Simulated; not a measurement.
# C_N in GaN (P6_3mc), charge 0

How does the lattice of GaN (P6_3mc) respond to C_N at charge 0, and which states lie at the filling edge? The model is a cell of 72 host atoms with 1 N taken out and 1 C put in.

Main program and level: unnamed code; plane-wave PAW DFT, PBEsol; relaxation and single points of a defect supercell.

## (1) The structure

The cell holds 72 atoms: 36 Ga, 35 N and 1 C. Its edges and angles: a = 9.549 Å, b = 9.549 Å, c = 10.371 Å, α = 90.0°, β = 90.0°, γ = 120.0°. It derives from GaN (space group P6_3mc). Nearest the centre at fractional (0.556, 0.444, 0.438): C35 at 0.00 Å, Ga58 at 1.95 Å, Ga26 at 1.95 Å, Ga34 at 1.95 Å, Ga33 at 1.95 Å, N28 at 3.18 Å, N32 at 3.18 Å, N60 at 3.18 Å.

Coordinates:

```xyz
72
Lattice="9.5486 0.0000 0.0000 -4.7743 8.2693 0.0000 0.0000 0.0000 10.3709" Properties=species:S:1:pos:R:3 pbc="T T T"
Ga    1.5914    0.9188    2.5885
Ga    0.0000    1.8376    5.1812
N     1.5914    0.9188    4.5415
N     0.0000    1.8376    1.9488
Ga    1.5914    0.9188    7.7739
Ga    0.0000    1.8376   10.3667
N     1.5914    0.9188    9.7270
N     0.0000    1.8376    7.1343
Ga    0.0000    3.6752    2.5885
Ga   -1.5915    4.5941    5.1812
N     0.0000    3.6752    4.5415
N    -1.5915    4.5941    1.9488
Ga    0.0000    3.6752    7.7739
Ga   -1.5915    4.5941   10.3667
N     0.0000    3.6752    9.7270
N    -1.5915    4.5941    7.1343
Ga   -1.5915    6.4317    2.5885
Ga   -3.1829    7.3505    5.1812
N    -1.5915    6.4317    4.5415
N    -3.1829    7.3505    1.9488
Ga   -1.5915    6.4317    7.7739
Ga   -3.1829    7.3505   10.3667
N    -1.5915    6.4317    9.7270
N    -3.1829    7.3505    7.1343
Ga    4.7743    0.9188    2.5885
Ga    3.1828    1.8376    5.1812
N     4.7743    0.9188    4.5415
N     3.1828    1.8376    1.9488
Ga    4.7743    0.9188    7.7739
Ga    3.1828    1.8376   10.3667
N     4.7743    0.9188    9.7270
N     3.1828    1.8376    7.1343
Ga    3.1829    3.6752    2.5885
Ga    1.5914    4.5941    5.1812
C     3.1829    3.6752    4.5415
N     1.5914    4.5941    1.9488
Ga    3.1829    3.6752    7.7739
Ga    1.5914    4.5941   10.3667
N     3.1829    3.6752    9.7270
N     1.5914    4.5941    7.1343
Ga    1.5915    6.4317    2.5885
Ga    0.0000    7.3505    5.1812
N     1.5915    6.4317    4.5415
N     0.0000    7.3505    1.9488
Ga    1.5915    6.4317    7.7739
Ga    0.0000    7.3505   10.3667
N     1.5915    6.4317    9.7270
N     0.0000    7.3505    7.1343
Ga    7.9572    0.9188    2.5885
Ga    6.3658    1.8376    5.1812
N     7.9572    0.9188    4.5415
N     6.3658    1.8376    1.9488
Ga    7.9572    0.9188    7.7739
Ga    6.3658    1.8376   10.3667
N     7.9572    0.9188    9.7270
N     6.3658    1.8376    7.1343
Ga    6.3658    3.6752    2.5885
Ga    4.7743    4.5941    5.1812
N     6.3658    3.6752    4.5415
N     4.7743    4.5941    1.9488
Ga    6.3658    3.6752    7.7739
Ga    4.7743    4.5941   10.3667
N     6.3658    3.6752    9.7270
N     4.7743    4.5941    7.1343
Ga    4.7743    6.4317    2.5885
Ga    3.1829    7.3505    5.1812
N     4.7743    6.4317    4.5415
N     3.1829    7.3505    1.9488
Ga    4.7743    6.4317    7.7739
Ga    3.1829    7.3505   10.3667
N     4.7743    6.4317    9.7270
N     3.1829    7.3505    7.1343
```

Screening for the image-charge correction: ε∞ = (5.83, 5.83, 6.02), ε0 = (10.10, 10.10, 11.18), computed on the host (DFPT, PBEsol).

The cell's shortest repeat is 9.5 Å.

The run is spin-polarised, with the moment locked to 1 μB.

## (2) Relaxing the atoms, PBEsol

Each atom starts 0.04 Å or so off its site in a random direction: a symmetric start keeps its symmetry, and would miss off-centre moves and Jahn–Teller distortions. Forces are taken at one point at (¼, ¼, ¼). The electron count is odd, so at least one spin is unpaired; this run locks the moment at 1 μB.

Input file q0_M1.relax/input.yaml:

```yaml
crystal:
  lattice:
    - [3.18286191, 0.0, 0.0]
    - [-1.59143095, 2.75643927, 0.0]
    - [0.0, 0.0, 5.18546213]
  atoms:
    - { symbol: Ga, position: [0.666667, 0.333333, 0.499179] }
    - { symbol: Ga, position: [0.333333, 0.666667, 0.999179] }
    - { symbol: "N", position: [0.666667, 0.333333, 0.875821] }
    - { symbol: "N", position: [0.333333, 0.666667, 0.375821] }
  supercell: [3, 3, 2]
  defects: [{ substitution: { at: 34, symbol: C } }]
basis:
  ecutwfc: 420
  xc_grid: 2
hamiltonian:
  xc: pbesol
  pseudopotentials: { kind: paw, paw: { folder: soft_1 }, xc_functional: pbe }
kpoints:
  mp_grid: { grid: [1, 1, 1], shift: [0.25, 0.25, 0.25] }
magnetization:
  spin_polarized: true
  initial_magnetization: 1
  spin_locking: { lock_magnetization: hard }
scf:
  occupations: { method: fixed }
  max_iter: 60
output:
  forces: true
  charged_corrections:
    epsilon: [5.83, 5.83, 6.02]
    static_epsilon: [10.1, 10.1, 11.18]
    defect_position: [0.555556, 0.444444, 0.43791]
relax:
  f_tol: 0.015
  max_steps: 60
  random_displacement: { amplitude: 0.04, seed: 3942 }
checkpoint:
  write: "../q0_M1.relax.run"
  compress: false
  write_wavefunctions: true
  write_every: 100000
```

On the command line:

```bash
$ dft run input.yaml --threads 32 --pin off --max-ram 84787MiB --backend cuda --events-out ev --progress --plain --runs-dir out --max-vram 78GiB
```

Numbers of over 12 decimals in the logs are rounded to 6 here.

What it wrote:

```text
[... repeated set-up lines and file paths are left out, and long positions are rounded to six places ...]
Engine: dft, aarch64-unknown-linux-gnu
Pseudopotentials: kind: paw
Pseudopotential: Ga, paw, valence charge 13, recommended cutoff 420 eV (normal), soft_1/Ga.paw
Pseudopotential: N, paw, valence charge 5, recommended cutoff 420 eV (normal), soft_1/N.paw
Pseudopotential: C, paw, valence charge 4, recommended cutoff 420 eV (normal), soft_1/C.paw
Functional definition: PBEsol
  exchange = pbesol_x
  correlation = pbesol_c
[...]
Crystal: 72 atoms, lattice volume = 818.891 Å³
Basis set: ecut = 420 eV, 15995 PW (Γ), exchange–correlation on 128×128×144 points (8 copies of the dense FFT grid, shifted against one another)
Bands: 396, of which v1, the nominal top of the filled ones, is band 324 counted from 1 (323 counted from 0)
Symmetry: 1 space group operations
k-points: 1
Non-local potential: Ga, projectors of the file, l = 0: 2, l = 1: 2, l = 2: 3, l = 3: 1
Non-local potential: N, projectors of the file, l = 0: 2, l = 1: 2, l = 2: 1
Non-local potential: C, projectors of the file, l = 0: 2, l = 1: 2, l = 2: 1
PAW form: soft (Blöchl's): semilocal exchange-correlation on the pseudo side does not see the compensation charge
PAW frozen core: Ga, regenerated for the run's functional, and the local potential with it (the file was generated under x = pbe(κ = 0.804, μ = 0.219515), c = pbe(β = 0.066725))
PAW frozen core: N, regenerated for the run's functional, and the local potential with it (the file was generated under x = pbe(κ = 0.804, μ = 0.219515), c = pbe(β = 0.066725))
PAW frozen core: C, regenerated for the run's functional, and the local potential with it (the file was generated under x = pbe(κ = 0.804, μ = 0.219515), c = pbe(β = 0.066725))
PAW one-centre angular grid: Ga, 590 points (default); XC on 64 Gauss nodes
PAW one-centre angular grid: N, 110 points (default); XC on 64 Gauss nodes
PAW one-centre angular grid: C, 110 points (default); XC on 64 Gauss nodes
Initial density: superposition of atomic densities (chi_scale 0.1, normalization cell, long waves kept (reshape's long-wave potential 0.22 eV rms))
Starting moments: Σ|m| = 1 μB on 72 of 72 sites
Initial wavefunctions: pseudopotential atomic-orbital guess
[...]
Functional: x = pbesol(κ = 0.804, μ = 0.123457), c = pbesol(β = 0.046)
SCF iter   1: F=—  HF=-148310.184468 eV  |Δ(HF+E_count)|=         —  Δρ=5.21e-2 (↑5.17e-2 ↓5.21e-2)  dr2=8.49e1  dr2_m=4.13e-2  M=1.000 μB ∫|m|=1.029 μB  Hψ=2044
preconditioner: auto → Resta (q_TF=auto, 2.623 Å⁻¹)  ε∞=4.9  [insulator: Δε(μ)=0.090 eV  Ē_g=16.755 eV  n_scr=236 (ndim 8)  ℏωp=33.0 eV  f_vac=0.000  ε∞_Penn≈4.9]
spin=Collinear: Resta preconditioning applied to the charge; magnetization (m = ρ↑ − ρ↓) channel mixes plain (no charge-response kernel on spin).
SCF iter   2: F=—  HF=-148294.584821 eV  |Δ(HF+E_count)|=    1.56e1  Δρ=3.20e-2 (↑3.16e-2 ↓3.20e-2)  dr2=2.79e1  dr2_m=1.42e-2  M=1.000 μB ∫|m|=1.041 μB  Hψ=1093
[...]
SCF iter  14: F=-148287.738183 eV  HF=-148287.738184 eV  |Δ(HF+E_count)|=   3.36e-7  Δρ=3.28e-6 (↑2.57e-6 ↓3.28e-6)  dr2=2.77e-7  dr2_m=9.19e-9  M=1.000 μB ∫|m|=1.109 μB  Hψ=2078
SCF 1 converged in 14 iterations: F = -148287.738183 eV  dr2 = 2.77e-7
  greatest PAW one-centre occupation: 0.996 electrons in one spin orbital (limit 2), on the Ga atom at site 56 (counted from 0), in its partial waves of l = 2
relax step   1: F+E_penalty+E_count = -148287.73818330 eV  Δ(F+E_penalty+E_count) = +0.000e0 eV  max|allowed force component| = 1.421e0 eV/Å  Δτ_max = 0.0000 Å  (14 SCF iters, dr2 threshold 5.63e-6 eV, accepted)
[... the SCF cycles and remarks between the steps are left out from here to the last step ...]
relax step   2: F+E_penalty+E_count = -148288.43436512 eV  Δ(F+E_penalty+E_count) = -6.962e-1 eV  max|allowed force component| = 7.878e-1 eV/Å  Δτ_max = 0.0535 Å  (6 SCF iters, dr2 threshold 1.00e-4 eV, accepted)
relax step   3: F+E_penalty+E_count = -148288.70587720 eV  Δ(F+E_penalty+E_count) = -2.715e-1 eV  max|allowed force component| = 2.577e-1 eV/Å  Δτ_max = 0.0797 Å  (6 SCF iters, dr2 threshold 3.88e-5 eV, accepted)
relax step   4: F+E_penalty+E_count = -148288.71799807 eV  Δ(F+E_penalty+E_count) = -1.212e-2 eV  max|allowed force component| = 3.423e-1 eV/Å  Δτ_max = 0.0765 Å  (8 SCF iters, dr2 threshold 7.10e-6 eV, accepted)
relax step   5: F+E_penalty+E_count = -148288.72676281 eV  Δ(F+E_penalty+E_count) = -8.765e-3 eV  max|allowed force component| = 2.751e-1 eV/Å  Δτ_max = 0.0620 Å  (6 SCF iters, dr2 threshold 1.25e-5 eV, accepted)
relax step   6: F+E_penalty+E_count = -148288.73337218 eV  Δ(F+E_penalty+E_count) = -6.609e-3 eV  max|allowed force component| = 2.130e-1 eV/Å  Δτ_max = 0.0497 Å  (6 SCF iters, dr2 threshold 4.89e-5 eV, accepted)
relax step   7: F+E_penalty+E_count = -148288.74291750 eV  Δ(F+E_penalty+E_count) = -9.545e-3 eV  max|allowed force component| = 1.130e-2 eV/Å  Δτ_max = 0.0205 Å  (6 SCF iters, dr2 threshold 2.72e-5 eV, accepted)
[...]
iter 1 solved again at ethr=4.63e-11 eV; its pass at ethr=3.10e-3 eV (dr2=2.99e-7 eV) is discarded
SCF iter   1: F=—  HF=-148288.742917 eV  |Δ(HF+E_count)|=         —  Δρ=3.20e-6 (↑3.07e-6 ↓3.20e-6)  dr2=3.01e-7  dr2_m=8.67e-9  M=1.000 μB ∫|m|=1.110 μB  Hψ=2002
[...]
SCF iter   2: F=—  HF=-148288.742917 eV  |Δ(HF+E_count)|=   8.97e-8  Δρ=2.35e-6 (↑2.27e-6 ↓2.35e-6)  dr2=1.62e-7  dr2_m=5.73e-9  M=1.000 μB ∫|m|=1.110 μB  Hψ=662
SCF iter   3: F=-148288.742918 eV  HF=-148288.742918 eV  |Δ(HF+E_count)|=   1.26e-7  Δρ=1.24e-6 (↑1.09e-6 ↓1.24e-6)  dr2=4.82e-8  dr2_m=4.60e-10  M=1.000 μB ∫|m|=1.110 μB  Hψ=2084
SCF 8 converged in 3 iterations: F = -148288.742918 eV  dr2 = 4.82e-8
relax step   8: F+E_penalty+E_count = -148288.74291757 eV  Δ(F+E_penalty+E_count) = -6.426e-8 eV  max|allowed force component| = 1.121e-2 eV/Å  Δτ_max = 0.0000 Å  (3 SCF iters, accepted)
[...]
NSCF: frozen V_eff on 1 k-points
the band table was solved once a step of the walk had ended and its energy, with any forces and stress, was formed, with the checks that follow a solve (3780 applications of the Hamiltonian). They found nothing against the state; [...]
SCF converged after 3 iterations
Magnetization: 1.0000 μB (324.0000 up, 323.0000 down)
Absolute magnetization: 1.1117 μB (∫|ρ↑−ρ↓|, with the PAW one-centre terms)
Spin contamination: 0.0018 ħ² per cell (⟨S²⟩ above its minimum at these occupations)
Per-site moments (μB) at R_I (Å): [(0.000180631, 0.801840), (0.000328908, 0.801769), (0.010175, 0.794835), [... 6 left out ...]
Free energy (F): -148288.742918 eV
Harris-Foulkes:  -148288.742918 eV  (|F-HF|=2.73e-8)
Internal energy: -148288.742918 eV  (E = F + TS)
E sigma→0 (E₀):  -148288.742918 eV
Fermi energy:    9.479270 (↑ 9.411294, ↓ 9.479270) eV
--- Per-component energies (eV) ---
  E_band       = -249.357029
  E_kinetic    = 8613.128403
  E_local      = -50806.618818  (includes V_loc(G=0)·N_el)
  E_nonlocal   = -1950.456295
  E_hartree    = 32124.579569
  E_xc         = -4358.108207
  E_vxc        = -4690.196574  (∫ρ·V_xc dr)
  E_paw        = -74849.071403  (= ΣΔE_a)
  E_vpaw       = -15664.399162  (= ΣTr[D̂ρ^β])
  E_aug_tail   = 0.024518  (compensation charges beyond the density's cutoff)
  E_ewald      = -57094.292492
  E_core_change = 32.071807  (= ΣΔE_core)
  E_smearing   = -0.000000  (= −TS)
  E_closure    = 0.000000  (closes the sum)
  Σ components = -148288.742918   (vs F -148288.742918, Δ=0.00e0)
--- Forces (eV/Å), atoms counted from 1 ---
  atom   1  Ga    -0.00036761    -0.00046035    -0.00138148
  atom   2  Ga     0.00213135     0.00086927     0.00034244
  [... 4 atoms left out ...]
  [... 66 more lines of this table ...]
  max |Σ_I F_I| component: 3.68e-5 eV/Å
--- Band table (eV) ---
  k-point 0 ↑: bands = ["-6.1933", "-6.0023", "-5.9571", "-5.9021", "-5.7648", "-5.7200", "-5.6175", "-5.6052", "-5.5801", "-5.5263", [... rest cut ...]
  k-point 0 ↓: bands = ["-6.1787", "-5.9838", "-5.9452", "-5.8849", "-5.7468", "-5.7035", "-5.6004", "-5.5887", "-5.5716", "-5.5109", [... rest cut ...]
--- Relaxed structure (8 steps of the walk, 8 accepted, 0 SCFs on fresh bases) ---
  F+E_penalty+E_count = -148288.74291757 eV   max|allowed force component| = 1.121e-2 eV/Å
  atoms:
    - { symbol: Ga, position: [0.223630, 0.111155, 0.249323] }
    - { symbol: Ga, position: [0.110545, 0.222122, 0.499359] }
    [... 4 atoms left out ...]
  [... 66 more lines of this table ...]
```

Wall time 10 s (1 × NVIDIA GB200 with 32 threads of Arm Neoverse V2, shared host); peak memory 1.5 GiB.

Relaxation path:

| step | energy less that of the first step (eV) | largest force component (eV/Å) |
| --- | --- | --- |
| 1 | 0.0000 | 1.4215 |
| 2 | -0.6962 | 0.7878 |
| 3 | -0.9677 | 0.2577 |
| 4 | -0.9798 | 0.3423 |
| 5 | -0.9886 | 0.2751 |
| 6 | -0.9952 | 0.2130 |
| 7 | -1.0047 | 0.0113 |
| 8 | -1.0047 | 0.0112 |

The atoms that moved most (Å, from the sites as typed, ahead of the random displacement, the mean shift of all atoms taken out):

| atom | dx | dy | dz | length |
| --- | --- | --- | --- | --- |
| Ga26 | -0.044 | -0.002 | 0.008 | 0.044 |
| Ga58 | -0.021 | 0.038 | 0.006 | 0.044 |
| Ga34 | -0.013 | 0.006 | 0.041 | 0.044 |
| N60 | 0.019 | 0.006 | -0.036 | 0.041 |
| N28 | 0.005 | -0.020 | -0.035 | 0.040 |
| Ga33 | 0.026 | -0.015 | -0.010 | 0.031 |
| N40 | -0.010 | 0.006 | 0.028 | 0.030 |
| N3 | -0.021 | -0.021 | -0.002 | 0.030 |

The largest force component ends at 0.0112 eV/Å, within the tolerance of 0.015 eV/Å. The energy fell by 1.00 eV, counted from the randomly displaced start.

Neighbours of C35 at the end:

| atom | distance (Å) |
| --- | --- |
| Ga33 | 1.944 |
| Ga58 | 1.953 |
| Ga26 | 1.953 |
| Ga34 | 1.987 |
| N27 | 3.171 |
| N59 | 3.172 |
| N36 | 3.180 |
| N43 | 3.195 |
| N11 | 3.196 |
| N28 | 3.200 |
| N60 | 3.201 |
| N3 | 3.211 |
| N67 | 3.212 |
| N32 | 3.213 |
| N64 | 3.213 |
| N40 | 3.227 |

[end of part 1 of 2]

[Logs are printed without paths, hosts, clocks, repeated set-up lines and the standing remarks that a program may print on its own settings, such as how far it seeks lower states.]

[Hosts, paths, dates, database ids (printed as entryN), source tags and the programs' standing remarks are cut or masked in the printed files.]

[A defect's name tells the site on which it was built; relaxed atoms can leave that site.]

[For some hosts the program warned that the k-mesh of the response run may be too coarse for force constants and the static dielectric constant; such warnings are not shown here.]
